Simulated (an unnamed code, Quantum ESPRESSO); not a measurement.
# Quantum ESPRESSO and the unnamed code on the carriers of NaCoO2

Aim: do two plane-wave programs agree on the gap, masses and deformation potentials of NaCoO2?

Calculated with Quantum ESPRESSO 7.5 and the unnamed code; DFT PBEsol, scalar-relativistic, plane waves, PseudoDojo stringent norm-conserving pseudopotentials, in the first sound run; inputs show where later runs differ.

## (1) Set-up

The structure is trigonal, space group P-3m1 (No. 164). The conventional cell has a = 2.860 Å, b = 2.860 Å, c = 5.324 Å, α = 90.00°, β = 90.00°, γ = 120.00°. Nearest to Na lie 6 O at 2.36 Å. Nearest to Co lie 6 O at 1.92 Å. Nearest to O lie 3 Co at 1.92 Å and 3 Na at 2.36 Å. Farther neighbours and most contacts between anions are not listed.

## (2) Ground state, Quantum ESPRESSO

The self-consistent density of the unstrained cell, on which its band runs build.

File scf.in:

```
&CONTROL
  calculation = 'scf'
  prefix      = 'x'
  outdir      = './tmp'
  pseudo_dir  = './pseudo'
  tprnfor     = .true.
  tstress     = .true.
/
&SYSTEM
  ibrav       = 0
  nat         = 4
  ntyp        = 3
  ecutwfc     = 104.0
  occupations = 'fixed'
  nbnd        = 21
/
&ELECTRONS
  conv_thr         = 1.0d-12
  mixing_beta      = 0.7
  electron_maxstep = 100
/
ATOMIC_SPECIES
 Na     22.9898  Na.upf
 Co     58.9332  Co.upf
 O      15.9990  O.upf
CELL_PARAMETERS angstrom
     2.860070020    0.000000000    0.000000000
    -1.430035010    2.476893293    0.000000000
     0.000000000    0.000000000    5.323643106
ATOMIC_POSITIONS crystal
 Na     0.000000000   0.000000000   0.500000000
 Co     0.000000000   0.000000000   0.000000000
 O      0.333333333   0.666666667   0.184570054
 O      0.666666667   0.333333333   0.815429946
K_POINTS automatic
 9 9 4 0 0 0
```

Started as:

```bash
> OMP_NUM_THREADS=1 mpirun -n 4 pw.x -nk 4 -in scf.in > scf.out
```

The log of the run:

```text
Program PWSCF v.7.5

     This program is part of the open-source Quantum ESPRESSO suite
     for quantum simulation of materials; please cite
         "P. Giannozzi et al., J. Phys.:Condens. Matter 21 395502 (2009);
         "P. Giannozzi et al., J. Phys.:Condens. Matter 29 465901 (2017);
         "P. Giannozzi et al., J. Chem. Phys. 152 154105 (2020);
     in publications or presentations arising from this work. More details at

     Message from routine setup:
     using ibrav=0 with symmetry is DISCOURAGED, use correct ibrav instead

     G-vector sticks info
     --------------------
     sticks:   dense  smooth     PW     G-vecs:    dense   smooth      PW
     Sum         847     847    253                36551    36551    5771

     Using Slab Decomposition

     bravais-lattice index     =            0
     lattice parameter (alat)  =       5.4047  a.u.
     unit-cell volume          =     254.5010 (a.u.)^3
     number of atoms/cell      =            4
     number of atomic types    =            3
     number of electrons       =        38.00
     number of Kohn-Sham states=           21
     kinetic-energy cutoff     =     104.0000  Ry
     charge density cutoff     =     416.0000  Ry
     scf convergence threshold =      1.0E-12
     mixing beta               =       0.7000
     number of iterations used =            8  plain     mixing
     Exchange-correlation= PBESOL
                           (   1   4  10   8   0   0   0)

     celldm(1)=   5.404749  celldm(2)=   0.000000  celldm(3)=   0.000000
     celldm(4)=   0.000000  celldm(5)=   0.000000  celldm(6)=   0.000000

     crystal axes: (cart. coord. in units of alat)
               a(1) = (   1.000000   0.000000   0.000000 )
               a(2) = (  -0.500000   0.866025   0.000000 )
               a(3) = (   0.000000   0.000000   1.861368 )

     reciprocal axes: (cart. coord. in units 2 pi/alat)
               b(1) = (  1.000000  0.577350 -0.000000 )
               b(2) = (  0.000000  1.154701  0.000000 )
               b(3) = (  0.000000 -0.000000  0.537239 )

     PseudoPot. # 1 for Na read from file:
     ./pseudo/Na.upf
     Pseudo is Norm-conserving, Zval =  9.0
     Using radial grid of 2016 points,  4 beta functions with:
                l(1) =   0
                l(2) =   0
                l(3) =   1
                l(4) =   1

     PseudoPot. # 2 for Co read from file:
     ./pseudo/Co.upf
     Pseudo is Norm-conserving + core correction, Zval = 17.0
     Using radial grid of 1388 points,  6 beta functions with:
                l(1) =   0
                l(2) =   0
                l(3) =   1
                l(4) =   1
                l(5) =   2
                l(6) =   2

     PseudoPot. # 3 for O  read from file:
     ./pseudo/O.upf
     Pseudo is Norm-conserving + core correction, Zval =  6.0
     Using radial grid of  936 points,  5 beta functions with:
                l(1) =   0
                l(2) =   0
                l(3) =   1
                l(4) =   1
                l(5) =   2

     atomic species   valence    mass     pseudopotential
     Na                9.00    22.98980     Na( 1.00)
     Co               17.00    58.93320     Co( 1.00)
     O                 6.00    15.99900     O ( 1.00)

     12 Sym. Ops., with inversion, found

   Cartesian axes

     site n.     atom                  positions (alat units)
         1        Na     tau(   1) = (   0.0000000   0.0000000   0.9306841  )
         2        Co     tau(   2) = (   0.0000000   0.0000000   0.0000000  )
         3        O      tau(   3) = (  -0.0000000   0.5773503   0.3435528  )
         4        O      tau(   4) = (   0.5000000   0.2886751   1.5178153  )

     number of k points=    43
                       cart. coord. in units 2pi/alat
        k(    1) = (   0.0000000   0.0000000   0.0000000), wk =   0.0061728
        k(    2) = (   0.0000000   0.0000000   0.1343098), wk =   0.0123457
        k(    3) = (   0.0000000   0.0000000  -0.2686196), wk =   0.0061728
        k(    4) = (   0.0000000   0.1283001   0.0000000), wk =   0.0370370
        k(    5) = (   0.0000000   0.1283001   0.1343098), wk =   0.0370370
        k(    6) = (   0.0000000   0.1283001  -0.2686196), wk =   0.0370370
        k(    7) = (   0.0000000   0.2566001   0.0000000), wk =   0.0370370
        k(    8) = (   0.0000000   0.2566001   0.1343098), wk =   0.0370370
        k(    9) = (   0.0000000   0.2566001  -0.2686196), wk =   0.0370370
        k(   10) = (   0.0000000   0.3849002   0.0000000), wk =   0.0370370
        k(   11) = (   0.0000000   0.3849002   0.1343098), wk =   0.0370370
        k(   12) = (   0.0000000   0.3849002  -0.2686196), wk =   0.0370370
        k(   13) = (   0.0000000   0.5132002   0.0000000), wk =   0.0370370
        k(   14) = (   0.0000000   0.5132002   0.1343098), wk =   0.0370370
        k(   15) = (   0.0000000   0.5132002  -0.2686196), wk =   0.0370370
        k(   16) = (   0.1111111   0.1924501   0.0000000), wk =   0.0370370
[...]
k(   36) = (   0.3333333   0.5773503  -0.2686196), wk =   0.0123457
        k(   37) = (   0.0000000   0.1283001  -0.1343098), wk =   0.0370370
        k(   38) = (   0.0000000   0.2566001  -0.1343098), wk =   0.0370370
        k(   39) = (   0.0000000   0.3849002  -0.1343098), wk =   0.0370370
        k(   40) = (   0.0000000   0.5132002  -0.1343098), wk =   0.0370370
        k(   41) = (  -0.1111111   0.3207501  -0.1343098), wk =   0.0740741
        k(   42) = (  -0.1111111   0.4490502  -0.1343098), wk =   0.0740741
        k(   43) = (  -0.2222222   0.5132002  -0.1343098), wk =   0.0740741

     Dense  grid:    36551 G-vectors     FFT dimensions: (  36,  36,  72)

     Initial potential from superposition of free atoms

     starting charge      37.9933, renormalised to      38.0000
     Starting wfcs are   23 randomized atomic wfcs

     per-process dynamical memory:    42.6 Mb

     Self-consistent Calculation

     iteration #  1     ecut=   104.00 Ry     beta= 0.70
     Davidson diagonalization with overlap
     ethr =  1.00E-02,  avg # of iterations =  2.0

     total energy              =    -464.65652575 Ry
     estimated scf accuracy    <       0.62833089 Ry

     iteration #  2     ecut=   104.00 Ry     beta= 0.70
     Davidson diagonalization with overlap
     ethr =  1.65E-03,  avg # of iterations =  2.4

     total energy              =    -464.22967881 Ry
     estimated scf accuracy    <       4.36227990 Ry

     iteration #  3     ecut=   104.00 Ry     beta= 0.70
     Davidson diagonalization with overlap
     ethr =  1.65E-03,  avg # of iterations =  2.1

     total energy              =    -464.91367658 Ry
[...]
Davidson diagonalization with overlap
     ethr =  1.00E-13,  avg # of iterations =  1.0

     End of self-consistent calculation

          k = 0.0000 0.0000 0.0000 (  4599 PWs)   bands (ev):

   -83.8022 -47.2362 -47.2362 -47.1675 -40.5082 -12.6887 -12.5000 -12.5000
    -9.1050  -7.1659   4.0223   5.5206   5.5206   8.2319   8.7063   8.7063
     9.8685   9.8685  10.6860  12.9947  12.9947

          k = 0.0000 0.0000 0.1343 (  4581 PWs)   bands (ev):

   -83.8022 -47.2362 -47.2362 -47.1675 -40.5081 -12.7058 -12.5001 -12.5001
    -9.0010  -7.2812   4.3186   5.5283   5.5283   7.6322   8.6854   8.6854
     9.8697   9.8697  10.8352  13.0127  13.0127

          k = 0.0000 0.0000-0.2686 (  4532 PWs)   bands (ev):

   -83.8022 -47.2362 -47.2362 -47.1675 -40.5079 -12.7226 -12.5001 -12.5001
    -8.8831  -7.4104   4.7122   5.5360   5.5360   7.0015   8.6646   8.6646
     9.8710   9.8710  10.9335  13.0304  13.0304

          k = 0.0000 0.1283 0.0000 (  4551 PWs)   bands (ev):

   -83.8015 -47.2440 -47.2381 -47.1662 -40.5033 -12.6723 -12.5470 -12.5087
    -8.9522  -7.1698   4.2205   5.3070   5.5915   7.8291   8.3193   8.4281
    10.0579  10.2002  10.7413  12.6479  12.9143

          k = 0.0000 0.1283 0.1343 (  4559 PWs)   bands (ev):

   -83.8015 -47.2440 -47.2381 -47.1663 -40.5031 -12.6871 -12.5464 -12.5087
    -8.8606  -7.2698   4.4678   5.2763   5.5989   7.8397   7.9654   8.3060
    10.0456  10.2000  10.9054  12.5771  12.9198

          k = 0.0000 0.1283-0.2686 (  4542 PWs)   bands (ev):

   -83.8015 -47.2440 -47.2381 -47.1663 -40.5030 -12.7013 -12.5460 -12.5088
    -8.7592  -7.3795   4.8500   5.1452   5.6062   7.4889   7.8759   8.2904
    10.0394  10.1949  11.0066  12.5790  12.9416

          k = 0.0000 0.2566 0.0000 (  4565 PWs)   bands (ev):

   -83.7997 -47.2637 -47.2428 -47.1632 -40.4908 -12.6629 -12.6292 -12.5306
    -8.5433  -7.1848   4.7305   4.9549   5.7632   6.3657   7.7506   8.4920
    10.1148  10.5699  10.8458  12.1681  12.7939

          k = 0.0000 0.2566 0.1343 (  4551 PWs)   bands (ev):

   -83.7997 -47.2637 -47.2428 -47.1632 -40.4907 -12.6650 -12.6357 -12.5306
    -8.4787  -7.2521   4.6367   5.1348   5.7696   6.4159   7.7438   8.3383
    10.0894  10.5711  10.9867  11.9222  12.7868

          k = 0.0000 0.2566-0.2686 (  4550 PWs)   bands (ev):

[...]
10.0844  10.5654  11.0142  11.9625  12.8024

          k = 0.0000 0.3849 0.0000 (  4563 PWs)   bands (ev):

[...]
10.0286  10.6163  10.8602  12.2193  12.8124

          k = 0.0000 0.3849 0.1343 (  4561 PWs)   bands (ev):

[...]
10.0132  10.6177  10.9127  11.9718  12.8014

          k = 0.0000 0.3849-0.2686 (  4564 PWs)   bands (ev):

[...]
10.0154  10.6156  10.8659  12.0752  12.8065

          k = 0.0000 0.5132 0.0000 (  4552 PWs)   bands (ev):

[...]
9.8966  10.5085  10.7921  12.4714  12.8951

          k = 0.0000 0.5132 0.1343 (  4567 PWs)   bands (ev):

[...]
9.8902  10.5090  10.7922  12.4025  12.8874

          k = 0.0000 0.5132-0.2686 (  4582 PWs)   bands (ev):

[...]
9.8918  10.5088  10.7743  12.4726  12.8850

          k = 0.1111 0.1925 0.0000 (  4565 PWs)   bands (ev):

[...]
10.2178  10.4730  10.8165  12.3747  12.6469

          k = 0.1111 0.1925 0.1343 (  4549 PWs)   bands (ev):

[...]
k = 0.1111 0.1925-0.2686 (  4550 PWs)   bands (ev):

[...]
k = 0.1111 0.3208 0.0000 (  4580 PWs)   bands (ev):

[...]
k = 0.1111 0.3208 0.1343 (  4548 PWs)   bands (ev):

[...]
k = 0.1111 0.3208-0.2686 (  4558 PWs)   bands (ev):

[...]
k = 0.1111 0.4491 0.0000 (  4556 PWs)   bands (ev):

[...]
k = 0.1111 0.4491 0.1343 (  4562 PWs)   bands (ev):

[...]
k = 0.1111 0.4491-0.2686 (  4562 PWs)   bands (ev):

[...]
k = 0.1111 0.5774 0.0000 (  4576 PWs)   bands (ev):

[...]
k = 0.1111 0.5774 0.1343 (  4567 PWs)   bands (ev):

[...]
k = 0.1111 0.5774-0.2686 (  4570 PWs)   bands (ev):

[...]
k = 0.2222 0.3849 0.0000 (  4549 PWs)   bands (ev):

[...]
k = 0.2222 0.3849 0.1343 (  4559 PWs)   bands (ev):

[...]
k = 0.2222 0.3849-0.2686 (  4542 PWs)   bands (ev):

[...]
k = 0.2222 0.5132 0.0000 (  4557 PWs)   bands (ev):

[...]
k = 0.2222 0.5132 0.1343 (  4555 PWs)   bands (ev):

[...]
k = 0.2222 0.5132-0.2686 (  4558 PWs)   bands (ev):

[...]
k = 0.3333 0.5774 0.0000 (  4527 PWs)   bands (ev):

[...]
k = 0.3333 0.5774 0.1343 (  4560 PWs)   bands (ev):

[...]
k = 0.3333 0.5774-0.2686 (  4554 PWs)   bands (ev):

[...]
10.1208  10.8077  10.8077  12.4111  12.4111

          k = 0.0000 0.1283-0.1343 (  4559 PWs)   bands (ev):

[...]
10.0456  10.1950  10.8854  12.6340  12.9362

          k = 0.0000 0.2566-0.1343 (  4551 PWs)   bands (ev):

[...]
10.1039  10.5642  10.8872  12.1971  12.8095

          k = 0.0000 0.3849-0.1343 (  4561 PWs)   bands (ev):

[...]
10.0310  10.6142  10.8237  12.3217  12.8175

          k = 0.0000 0.5132-0.1343 (  4567 PWs)   bands (ev):

   -83.7963 -47.3005 -47.2516 -47.1575 -40.4672 -12.8632 -12.5716 -12.5544
    -7.5967  -7.2935   3.7367   5.0534   5.9718   6.3556   7.2758   7.3598
     9.8994  10.5084  10.7751  12.5469  12.8926

          k =-0.1111 0.3208-0.1343 (  4548 PWs)   bands (ev):

   -83.7983 -47.2764 -47.2487 -47.1609 -40.4811 -12.7309 -12.6061 -12.5599
    -8.1752  -7.2284   4.6237   5.0876   5.7248   6.1729   7.1355   8.1783
    10.2378  10.6602  10.8282  12.2561  12.5249

          k =-0.1111 0.4491-0.1343 (  4562 PWs)   bands (ev):

   -83.7966 -47.2933 -47.2546 -47.1581 -40.4693 -12.8225 -12.5916 -12.5617
    -7.7325  -7.2424   4.1152   4.9452   5.9701   6.2577   6.8889   7.5897
    10.1373  10.5737  10.7929  12.4599  12.6324

          k =-0.2222 0.5132-0.1343 (  4555 PWs)   bands (ev):

   -83.7957 -47.2922 -47.2678 -47.1565 -40.4631 -12.8116 -12.6660 -12.5416
    -7.4618  -7.2733   4.2845   4.8080   5.7159   6.3230   6.6168   7.2460
    10.1637  10.6442  10.8520  12.3492  12.4726

     highest occupied, lowest unoccupied level (ev):    11.0352   11.9222

!    total energy              =    -464.94745593 Ry
     estimated scf accuracy    <          1.8E-13 Ry

     The total energy is the sum of the following terms:
     one-electron contribution =    -272.38161531 Ry
     hartree contribution      =     157.07697039 Ry
     xc contribution           =     -86.12715910 Ry
     ewald contribution        =    -263.51565191 Ry

     convergence has been achieved in  14 iterations

     Forces acting on atoms (cartesian axes, Ry/au):

     atom    1 type  1   force =     0.00000000    0.00000000    0.00000000
     atom    2 type  2   force =     0.00000000    0.00000000    0.00000000
     atom    3 type  3   force =     0.00000000    0.00000000   -0.00000875
     atom    4 type  3   force =     0.00000000    0.00000000    0.00000875

     Total force =     0.000012     Total SCF correction =     0.000000

     Computing stress (Cartesian axis) and pressure

          total   stress  (Ry/bohr**3)                   (kbar)     P=       -0.41
  -0.00000250  -0.00000000   0.00000000           -0.37       -0.00        0.00
   0.00000000  -0.00000250   0.00000000            0.00       -0.37        0.00
   0.00000000   0.00000000  -0.00000334            0.00        0.00       -0.49

     Writing all to output data dir ./tmp/x.save/ :
     XML data file, charge density, pseudopotentials, collected wavefunctions

   JOB DONE.
```

It took 25 s on 4 MPI ranks of Arm Neoverse V1, shared host; peak memory 0.09 GiB; 1.7 min of CPU time.

This run has no spin polarisation, although Co can carry a moment.

A gap read on the k-mesh alone can miss the band edges.

Numbers from this step:

```yaml
free_energy: -6325.9324 eV
energy_per_atom: -1581.4831 eV
volume_per_atom: 9.428 Å³
pressure: -0.041 GPa
gap_on_the_ground_state_mesh: 0.8870 eV
```

At this level the gap is 0.89 eV on the k-mesh of the self-consistent run, which can miss the band edges.

[end of part 1 of 5]

[Launcher and loader lines and one remark on files are left out of these logs.]

[Logs are printed without paths, hosts, clocks, repeated set-up lines and the standing remarks that a program may print on its own settings, such as how far it seeks lower states.]

[Hosts, paths, dates, database ids (printed as entryN), source tags and the programs' standing remarks are cut or masked in the printed files.]
